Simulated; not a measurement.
**The substitutional impurity Ba_Mg in MgF2 (P4_2/mnm) at charge 0**

Wanted: the geometry of Ba_Mg at charge 0 in MgF2 (P4_2/mnm), and the states that it brings. We take a cell of 72 host atoms with 1 Mg taken out and 1 Ba put in.

Main program and level: unnamed code; plane-wave PAW DFT, PBEsol; relaxation and single points of a defect supercell.

### Step 1. The structure

The cell holds 72 atoms: 23 Mg, 48 F and 1 Ba. Cell: a = 9.279 Å, b = 9.279 Å, c = 9.191 Å, α = 90.0°, β = 90.0°, γ = 90.0°. It derives from MgF2 (space group P4_2/mnm). Nearest the centre at fractional (0.500, 0.500, 0.667): Ba68 at 0.00 Å, F15 at 1.99 Å, F71 at 1.99 Å, F28 at 2.00 Å, F54 at 2.00 Å, F34 at 2.00 Å, F48 at 2.00 Å, Mg62 at 3.06 Å.

Screening for the image-charge correction: ε∞ = (2.03, 2.03, 2.06), ε0 = (5.73, 5.73, 4.84), from a response run on this crystal (DFPT, PBEsol) at that run's own cell.

The cell's shortest repeat is 9.2 Å.

### Step 2. Relaxation, PBEsol

Random displacements of about 0.05 Å break the site symmetry at the start, so that the relaxation can reach a distorted minimum if there is one. Forces are taken at one point at (¼, ¼, ¼).

Input file q0.relax/input.yaml:

```yaml
crystal:
  lattice:
    - [9.27873723, 0.0, 0.0]
    - [0.0, 9.27873723, 0.0]
    - [0.0, 0.0, 9.19092355]
  atoms:
    - { symbol: Mg, position: [0.25, 0.25, 0.16666667] }
    - { symbol: Mg, position: [0.0, 0.0, 0.0] }
    - { symbol: F, position: [0.34826869, 0.34826869, 0.0] }
    - { symbol: F, position: [0.40173131, 0.09826869, 0.16666667] }
    - { symbol: F, position: [0.15173131, 0.15173131, 0.0] }
    - { symbol: F, position: [0.09826869, 0.40173131, 0.16666667] }
    - { symbol: Mg, position: [0.25, 0.25, 0.5] }
    - { symbol: Mg, position: [0.0, 0.0, 0.33333333] }
    - { symbol: F, position: [0.34826869, 0.34826869, 0.33333333] }
    - { symbol: F, position: [0.40173131, 0.09826869, 0.5] }
    - { symbol: F, position: [0.15173131, 0.15173131, 0.33333333] }
    - { symbol: F, position: [0.09826869, 0.40173131, 0.5] }
    - { symbol: Mg, position: [0.25, 0.25, 0.83333333] }
    - { symbol: Mg, position: [0.0, 0.0, 0.66666667] }
    - { symbol: F, position: [0.34826869, 0.34826869, 0.66666667] }
    - { symbol: F, position: [0.40173131, 0.09826869, 0.83333333] }
    - { symbol: F, position: [0.15173131, 0.15173131, 0.66666667] }
    - { symbol: F, position: [0.09826869, 0.40173131, 0.83333333] }
    - { symbol: Mg, position: [0.25, 0.75, 0.16666667] }
    - { symbol: Mg, position: [0.0, 0.5, 0.0] }
    - { symbol: F, position: [0.34826869, 0.84826869, 0.0] }
    - { symbol: F, position: [0.40173131, 0.59826869, 0.16666667] }
    - { symbol: F, position: [0.15173131, 0.65173131, 0.0] }
    - { symbol: F, position: [0.09826869, 0.90173131, 0.16666667] }
    - { symbol: Mg, position: [0.25, 0.75, 0.5] }
    - { symbol: Mg, position: [0.0, 0.5, 0.33333333] }
    - { symbol: F, position: [0.34826869, 0.84826869, 0.33333333] }
    - { symbol: F, position: [0.40173131, 0.59826869, 0.5] }
    - { symbol: F, position: [0.15173131, 0.65173131, 0.33333333] }
    - { symbol: F, position: [0.09826869, 0.90173131, 0.5] }
    - { symbol: Mg, position: [0.25, 0.75, 0.83333333] }
    - { symbol: Mg, position: [0.0, 0.5, 0.66666667] }
    - { symbol: F, position: [0.34826869, 0.84826869, 0.66666667] }
    - { symbol: F, position: [0.40173131, 0.59826869, 0.83333333] }
    - { symbol: F, position: [0.15173131, 0.65173131, 0.66666667] }
    - { symbol: F, position: [0.09826869, 0.90173131, 0.83333333] }
    - { symbol: Mg, position: [0.75, 0.25, 0.16666667] }
    - { symbol: Mg, position: [0.5, 0.0, 0.0] }
    - { symbol: F, position: [0.84826869, 0.34826869, 0.0] }
    - { symbol: F, position: [0.90173131, 0.09826869, 0.16666667] }
    - { symbol: F, position: [0.65173131, 0.15173131, 0.0] }
    - { symbol: F, position: [0.59826869, 0.40173131, 0.16666667] }
    - { symbol: Mg, position: [0.75, 0.25, 0.5] }
    - { symbol: Mg, position: [0.5, 0.0, 0.33333333] }
    - { symbol: F, position: [0.84826869, 0.34826869, 0.33333333] }
    - { symbol: F, position: [0.90173131, 0.09826869, 0.5] }
    - { symbol: F, position: [0.65173131, 0.15173131, 0.33333333] }
    - { symbol: F, position: [0.59826869, 0.40173131, 0.5] }
    - { symbol: Mg, position: [0.75, 0.25, 0.83333333] }
    - { symbol: Mg, position: [0.5, 0.0, 0.66666667] }
    - { symbol: F, position: [0.84826869, 0.34826869, 0.66666667] }
    - { symbol: F, position: [0.90173131, 0.09826869, 0.83333333] }
    - { symbol: F, position: [0.65173131, 0.15173131, 0.66666667] }
    - { symbol: F, position: [0.59826869, 0.40173131, 0.83333333] }
    - { symbol: Mg, position: [0.75, 0.75, 0.16666667] }
    - { symbol: Mg, position: [0.5, 0.5, 0.0] }
    - { symbol: F, position: [0.84826869, 0.84826869, 0.0] }
    - { symbol: F, position: [0.90173131, 0.59826869, 0.16666667] }
    - { symbol: F, position: [0.65173131, 0.65173131, 0.0] }
    - { symbol: F, position: [0.59826869, 0.90173131, 0.16666667] }
    - { symbol: Mg, position: [0.75, 0.75, 0.5] }
    - { symbol: Mg, position: [0.5, 0.5, 0.33333333] }
    - { symbol: F, position: [0.84826869, 0.84826869, 0.33333333] }
    - { symbol: F, position: [0.90173131, 0.59826869, 0.5] }
    - { symbol: F, position: [0.65173131, 0.65173131, 0.33333333] }
    - { symbol: F, position: [0.59826869, 0.90173131, 0.5] }
    - { symbol: Mg, position: [0.75, 0.75, 0.83333333] }
    - { symbol: Ba, position: [0.5, 0.5, 0.66666667] }
    - { symbol: F, position: [0.84826869, 0.84826869, 0.66666667] }
    - { symbol: F, position: [0.90173131, 0.59826869, 0.83333333] }
    - { symbol: F, position: [0.65173131, 0.65173131, 0.66666667] }
    - { symbol: F, position: [0.59826869, 0.90173131, 0.83333333] }
  host:
    repeats: [2, 2, 3]
    atoms:
      - { symbol: Mg, position: [0.5, 0.5, 0.5] }
      - { symbol: Mg, position: [0.0, 0.0, 0.0] }
      - { symbol: F, position: [0.69653738, 0.69653738, 0.0] }
      - { symbol: F, position: [0.80346262, 0.19653738, 0.5] }
      - { symbol: F, position: [0.30346262, 0.30346262, 0.0] }
      - { symbol: F, position: [0.19653738, 0.80346262, 0.5] }
basis:
  ecutwfc: 420
  xc_grid: 2
hamiltonian:
  xc: pbesol
  pseudopotentials: { kind: paw, paw: { folder: soft_1 }, xc_functional: pbe }
kpoints:
  mp_grid: { grid: [1, 1, 1], shift: [0.25, 0.25, 0.25] }
scf:
  occupations: { method: fixed }
  max_iter: 100
output:
  forces: true
  charged_corrections:
    epsilon: [2.03, 2.03, 2.06]
    static_epsilon: [5.73, 5.73, 4.84]
    defect_position: [0.5, 0.5, 0.666667]
relax:
  f_tol: 0.02
  max_steps: 80
  random_displacement: { amplitude: 0.05, seed: 8821 }
checkpoint:
  write: "../q0.relax.run"
  compress: false
  write_wavefunctions: true
  write_every: 100000
```

On the command line:

```
$ dft run input.yaml --threads 4 --pin off --max-ram 7536MiB --backend cpu --events-out ev --progress --plain --runs-dir out
```

Numbers of over 12 decimals in the logs are rounded to 6 here.

Log:

```text
[... repeated set-up lines and file paths are left out, and long positions are rounded to six places ...]
Engine: dft, aarch64-unknown-linux-gnu
Pseudopotentials: kind: paw
Pseudopotential: Mg, paw, valence charge 10, recommended cutoff 420 eV (normal), soft_1/Mg.paw
Pseudopotential: F, paw, valence charge 7, recommended cutoff 420 eV (normal), soft_1/F.paw
Pseudopotential: Ba, paw, valence charge 10, recommended cutoff 420 eV (normal), soft_1/Ba.paw
Functional definition: PBEsol
  exchange = pbesol_x
  correlation = pbesol_c
Crystal: 72 atoms, lattice volume = 791.292 Å³
Basis set: ecut = 420 eV, 15483 PW (Γ), exchange–correlation on 128×128×128 points (8 copies of the dense FFT grid, shifted against one another)
Bands: 360, of which v1, the nominal top of the filled ones, is band 288 counted from 1 (287 counted from 0)
Symmetry: 1 space group operations
k-points: 1
Non-local potential: Mg, projectors of the file, l = 0: 3, l = 1: 2, l = 2: 1
Non-local potential: F, projectors of the file, l = 0: 2, l = 1: 2, l = 2: 1
Non-local potential: Ba, projectors of the file, l = 0: 3, l = 1: 2, l = 2: 2, l = 3: 2
PAW form: soft (Blöchl's): semilocal exchange-correlation on the pseudo side does not see the compensation charge
PAW frozen core: Mg, regenerated for the run's functional, and the local potential with it (the file was generated under x = pbe(κ = 0.804, μ = 0.219515), c = pbe(β = 0.066725))
PAW frozen core: F, regenerated for the run's functional, and the local potential with it (the file was generated under x = pbe(κ = 0.804, μ = 0.219515), c = pbe(β = 0.066725))
PAW frozen core: Ba, regenerated for the run's functional, and the local potential with it (the file was generated under x = pbe(κ = 0.804, μ = 0.219515), c = pbe(β = 0.066725))
PAW one-centre angular grid: Mg, 110 points (default); XC on 64 Gauss nodes
PAW one-centre angular grid: F, 110 points (default); XC on 64 Gauss nodes
PAW one-centre angular grid: Ba, 194 points (default); XC on 64 Gauss nodes
Initial density: superposition of atomic densities (chi_scale 0.1, normalization cell, long waves kept (reshape's long-wave potential 0.16 eV rms))
Initial wavefunctions: pseudopotential atomic-orbital guess
Functional: x = pbesol(κ = 0.804, μ = 0.123457), c = pbesol(β = 0.046)
SCF iter   1: F=—  HF=-88401.250314 eV  |F-HF|=—  |Δ(HF+E_count)|=         —  Δρ=1.18e-1  dr2=8.73e1  ethr=3.10e-3  ⟨swp⟩=5.0  Hψ=1079  notcnv=0  defer=71
preconditioner: auto → Resta (q_TF=auto, 2.588 Å⁻¹)  ε∞=3.1  [insulator: Δε(μ)=5.743 eV  Ē_g=18.133 eV  n_scr=250 (ndim 8)  ℏωp=26.1 eV  f_vac=0.002  ε∞_Penn≈3.1]
SCF iter   2: F=—  HF=-88374.977728 eV  |F-HF|=—  |Δ(HF+E_count)|=    2.63e1  Δρ=4.84e-2  dr2=1.85e1  ethr=3.10e-3  ⟨swp⟩=6.0  Hψ=662  notcnv=0  defer=68
SCF iter   3: F=—  HF=-88370.857902 eV  |F-HF|=—  |Δ(HF+E_count)|=    4.12e0  Δρ=1.89e-2  dr2=3.29e0  ethr=3.10e-3  ⟨swp⟩=2.0  Hψ=533  notcnv=0  defer=68
SCF iter   4: F=—  HF=-88370.035307 eV  |F-HF|=—  |Δ(HF+E_count)|=   8.23e-1  Δρ=4.47e-3  dr2=1.97e-1  ethr=5.72e-4  ⟨swp⟩=3.0  Hψ=537  notcnv=0  defer=69
SCF iter   5: F=—  HF=-88370.044786 eV  |F-HF|=—  |Δ(HF+E_count)|=   9.48e-3  Δρ=1.47e-3  dr2=1.31e-2  ethr=3.41e-5  ⟨swp⟩=2.0  Hψ=582  notcnv=0  defer=70
SCF iter   6: F=—  HF=-88370.054486 eV  |F-HF|=—  |Δ(HF+E_count)|=   9.70e-3  Δρ=1.11e-3  dr2=5.34e-3  ethr=2.28e-6  ⟨swp⟩=3.0  Hψ=490  notcnv=0  defer=70
SCF iter   7: F=—  HF=-88370.055324 eV  |F-HF|=—  |Δ(HF+E_count)|=   8.38e-4  Δρ=1.63e-4  dr2=1.45e-4  ethr=9.28e-7  ⟨swp⟩=2.0  Hψ=489  notcnv=0  defer=70
SCF iter   8: F=—  HF=-88370.055548 eV  |F-HF|=—  |Δ(HF+E_count)|=   2.24e-4  Δρ=3.42e-5  dr2=7.07e-6  ethr=2.51e-8  ⟨swp⟩=2.0  Hψ=491  notcnv=0  defer=70
SCF iter   9: F=-88370.055554 eV  HF=-88370.055556 eV  |F-HF|=2.02e-6  |Δ(HF+E_count)|=   8.03e-6  Δρ=2.68e-5  dr2=3.11e-6  ethr=1.23e-9  ⟨swp⟩=4.0  Hψ=987  notcnv=0
SCF 1 converged in 9 iterations: F = -88370.055554 eV  dr2 = 3.11e-6
  greatest PAW one-centre occupation: 1.000 electrons in one spin orbital (limit 2), on the Mg atom at site 43 (counted from 0), in its partial waves of l = 0
relax step   1: F+E_penalty+E_count = -88370.05555433 eV  Δ(F+E_penalty+E_count) = +0.000e0 eV  max|allowed force component| = 8.532e0 eV/Å  Δτ_max = 0.0000 Å  (9 SCF iters, dr2 threshold 1.00e-5 eV, accepted)
[... the SCF cycles and remarks between the steps are left out from here to the last step ...]
relax step   2: F+E_penalty+E_count = -88376.97546041 eV  Δ(F+E_penalty+E_count) = -6.920e0 eV  max|allowed force component| = 3.181e0 eV/Å  Δτ_max = 0.1949 Å  (5 SCF iters, dr2 threshold 1.00e-4 eV, accepted)
relax step   3: F+E_penalty+E_count = -88379.60252569 eV  Δ(F+E_penalty+E_count) = -2.627e0 eV  max|allowed force component| = 7.466e-1 eV/Å  Δτ_max = 0.1898 Å  (5 SCF iters, dr2 threshold 1.00e-4 eV, accepted)
relax step   4: F+E_penalty+E_count = -88379.90227150 eV  Δ(F+E_penalty+E_count) = -2.997e-1 eV  max|allowed force component| = 1.016e0 eV/Å  Δτ_max = 0.2000 Å  (6 SCF iters, dr2 threshold 3.48e-5 eV, accepted)
relax step   5: F+E_penalty+E_count = -88380.04053496 eV  Δ(F+E_penalty+E_count) = -1.383e-1 eV  max|allowed force component| = 1.141e-1 eV/Å  Δτ_max = 0.1613 Å  (6 SCF iters, dr2 threshold 6.45e-5 eV, accepted)
relax step   6: F+E_penalty+E_count = -88380.04505091 eV  Δ(F+E_penalty+E_count) = -4.516e-3 eV  max|allowed force component| = 1.495e-2 eV/Å  Δτ_max = 0.0417 Å  (6 SCF iters, dr2 threshold 8.13e-7 eV, accepted)
iter 1 solved again at ethr=9.22e-11 eV; its pass at ethr=3.10e-3 eV (dr2=5.31e-7 eV) is discarded
SCF iter   1: F=—  HF=-88380.044890 eV  |F-HF|=—  |Δ(HF+E_count)|=         —  Δρ=1.10e-5  dr2=5.26e-7  ethr=9.22e-11  ⟨swp⟩=1.0  Hψ=874  notcnv=0  defer=68
SCF iter   2: F=—  HF=-88380.045051 eV  |F-HF|=—  |Δ(HF+E_count)|=   1.62e-4  Δρ=2.29e-6  dr2=3.89e-8  ethr=1.74e-11  ⟨swp⟩=3.0  Hψ=1315  notcnv=0
SCF iter   3: F=-88380.045051 eV  HF=-88380.045051 eV  |F-HF|=1.37e-8  |Δ(HF+E_count)|=   1.62e-8  Δρ=1.30e-6  dr2=1.61e-8  ethr=6.75e-12  ⟨swp⟩=2.0  Hψ=886  notcnv=0
SCF 7 converged in 3 iterations: F = -88380.045051 eV  dr2 = 1.61e-8
relax step   7: F+E_penalty+E_count = -88380.04505119 eV  Δ(F+E_penalty+E_count) = -2.802e-7 eV  max|allowed force component| = 1.494e-2 eV/Å  Δτ_max = 0.0000 Å  (3 SCF iters, accepted)
NSCF: frozen V_eff on 1 k-points
the band table was solved once a step of the walk had ended and its energy, with any forces and stress, was formed, with the checks that follow a solve (1494 applications of the Hamiltonian). They found nothing against the state; [...]
SCF converged after 3 iterations
Free energy (F): -88380.045051 eV
Harris-Foulkes:  -88380.045051 eV  (|F-HF|=1.37e-8)
Internal energy: -88380.045051 eV  (E = F + TS)
E sigma→0 (E₀):  -88380.045051 eV
Fermi energy:    2.755112 eV
--- Per-component energies (eV) ---
  E_band       = -9389.039482
  E_kinetic    = 11358.013031
  E_local      = -65356.670501  (includes V_loc(G=0)·N_el)
  E_nonlocal   = 8791.010598
  E_hartree    = 22997.768067
  E_xc         = -4485.167829
  E_vxc        = -5667.826325  (∫ρ·V_xc dr)
  E_paw        = -21294.806062  (= ΣΔE_a)
  E_vpaw       = -4509.133227  (= ΣTr[D̂ρ^β])
  E_aug_tail   = 0.028895  (compensation charges beyond the density's cutoff)
  E_ewald      = -40393.763769
  E_core_change = 3.542519  (= ΣΔE_core)
  E_smearing   = -0.000000  (= −TS)
  E_closure    = 0.000000  (closes the sum)
  Σ components = -88380.045051   (vs F -88380.045051, Δ=0.00e0)
--- Forces (eV/Å), atoms counted from 1 ---
  atom   1  Mg    -0.00093979    -0.00093271     0.00017956
  atom   2  Mg    -0.00222419     0.00209856    -0.00796231
  [... 12 atoms left out ...]
  atom  15  F      0.00318847     0.01311399    -0.00003612
  [... 12 atoms left out ...]
  atom  28  F      0.00034623    -0.00074426    -0.01007896
  [... 5 atoms left out ...]
  atom  34  F      0.00020293    -0.00057785     0.01039898
  atom  35  F     -0.00087611     0.00110541     0.00014280
  [... 12 atoms left out ...]
  atom  48  F     -0.01175595     0.01177851     0.00150555
  [... 5 atoms left out ...]
  atom  54  F     -0.01185182     0.01152558    -0.00160656
  [... 1 atom left out ...]
  atom  56  Mg     0.01021549    -0.00982707     0.00018149
  [... 5 atoms left out ...]
  atom  62  Mg     0.01041792    -0.00986976     0.00034943
  [... 5 atoms left out ...]
  atom  68  Ba     0.01280941    -0.01334106     0.00002136
  [... 2 atoms left out ...]
  atom  71  F     -0.01353535    -0.00270478    -0.00007774
  [... 1 atom left out ...]
  max |Σ_I F_I| component: 1.05e-4 eV/Å
--- Band table (eV) ---
  k-point 0: bands = ["-67.9735", "-67.9734", "-67.9613", "-67.9607", [... 352 left out ...] "17.8977", "17.9866", "18.0285", "18.0473"]
--- Relaxed structure (7 steps of the walk, 7 accepted, 0 SCFs on fresh bases) ---
  F+E_penalty+E_count = -88380.04505119 eV   max|allowed force component| = 1.494e-2 eV/Å
  atoms:
    - { symbol: Mg, position: [0.253554, 0.248700, 0.166694] }
    - { symbol: Mg, position: [-0.001765, 0.000815, 0.002712] }
    [... 12 atoms left out ...]
    - { symbol: F, position: [0.342110, 0.308188, 0.666703] }
    [... 12 atoms left out ...]
    - { symbol: F, position: [0.381055, 0.617989, 0.441440] }
    [... 5 atoms left out ...]
    - { symbol: F, position: [0.381119, 0.618035, 0.891926] }
    - { symbol: F, position: [0.164699, 0.645274, 0.666701] }
    [... 12 atoms left out ...]
    - { symbol: F, position: [0.604797, 0.394142, 0.474406] }
    [... 5 atoms left out ...]
    - { symbol: F, position: [0.604820, 0.394169, 0.858967] }
    [... 1 atom left out ...]
    - { symbol: Mg, position: [0.502595, 0.496448, 0.010436] }
    [... 5 atoms left out ...]
    - { symbol: Mg, position: [0.502577, 0.496439, 0.322936] }
    [... 5 atoms left out ...]
    - { symbol: Ba, position: [0.468957, 0.530197, 0.666681] }
    [... 2 atoms left out ...]
    - { symbol: F, position: [0.691052, 0.656842, 0.666701] }
    [... 1 atom left out ...]
```

Run time: 71 s. Hardware: 4 threads of Arm Neoverse V2, shared host; peak memory 1.8 GiB.

Step by step:

```
step  energy less that of the first step (eV)  largest force component (eV/Å)
   1                                   0.0000                          8.5319
   2                                  -6.9199                          3.1808
   3                                  -9.5470                          0.7466
   4                                  -9.8467                          1.0162
   5                                  -9.9850                          0.1141
   6                                  -9.9895                          0.0149
   7                                  -9.9895                          0.0149
```

The atoms that moved most (Å, from the sites as typed, ahead of the random displacement, the mean shift of all atoms taken out):

```
atom      dx      dy      dz  length
 F28  -0.190   0.190  -0.539   0.602
 F34  -0.190   0.191   0.538   0.602
Ba68  -0.286   0.287   0.000   0.406
 F71   0.366   0.055   0.000   0.371
 F15  -0.056  -0.365   0.000   0.369
 F48   0.062  -0.063  -0.236   0.252
 F54   0.062  -0.063   0.235   0.251
 F21  -0.105   0.141   0.051   0.183
```

The largest force component ends at 0.0149 eV/Å, within the tolerance of 0.02 eV/Å. The energy fell by 9.99 eV, counted from the randomly displaced start.

Neighbours of Ba68 at the end:

```
atom  distance (Å)
 F34         2.369
 F28         2.369
 F71         2.372
 F15         2.372
 F48         2.511
 F54         2.511
 F35         3.018
 F33         3.018
```

(Part 1 of 2 ends here.)

[Logs are printed without paths, hosts, clocks, repeated set-up lines and the standing remarks that a program may print on its own settings, such as how far it seeks lower states.]

[Hosts, paths, dates, database ids (printed as entryN), source tags and the programs' standing remarks are cut or masked in the printed files.]

[A defect's name tells the site on which it was built; relaxed atoms can leave that site.]

[For some hosts the program warned that the k-mesh of the response run may be too coarse for force constants and the static dielectric constant; such warnings are not shown here.]
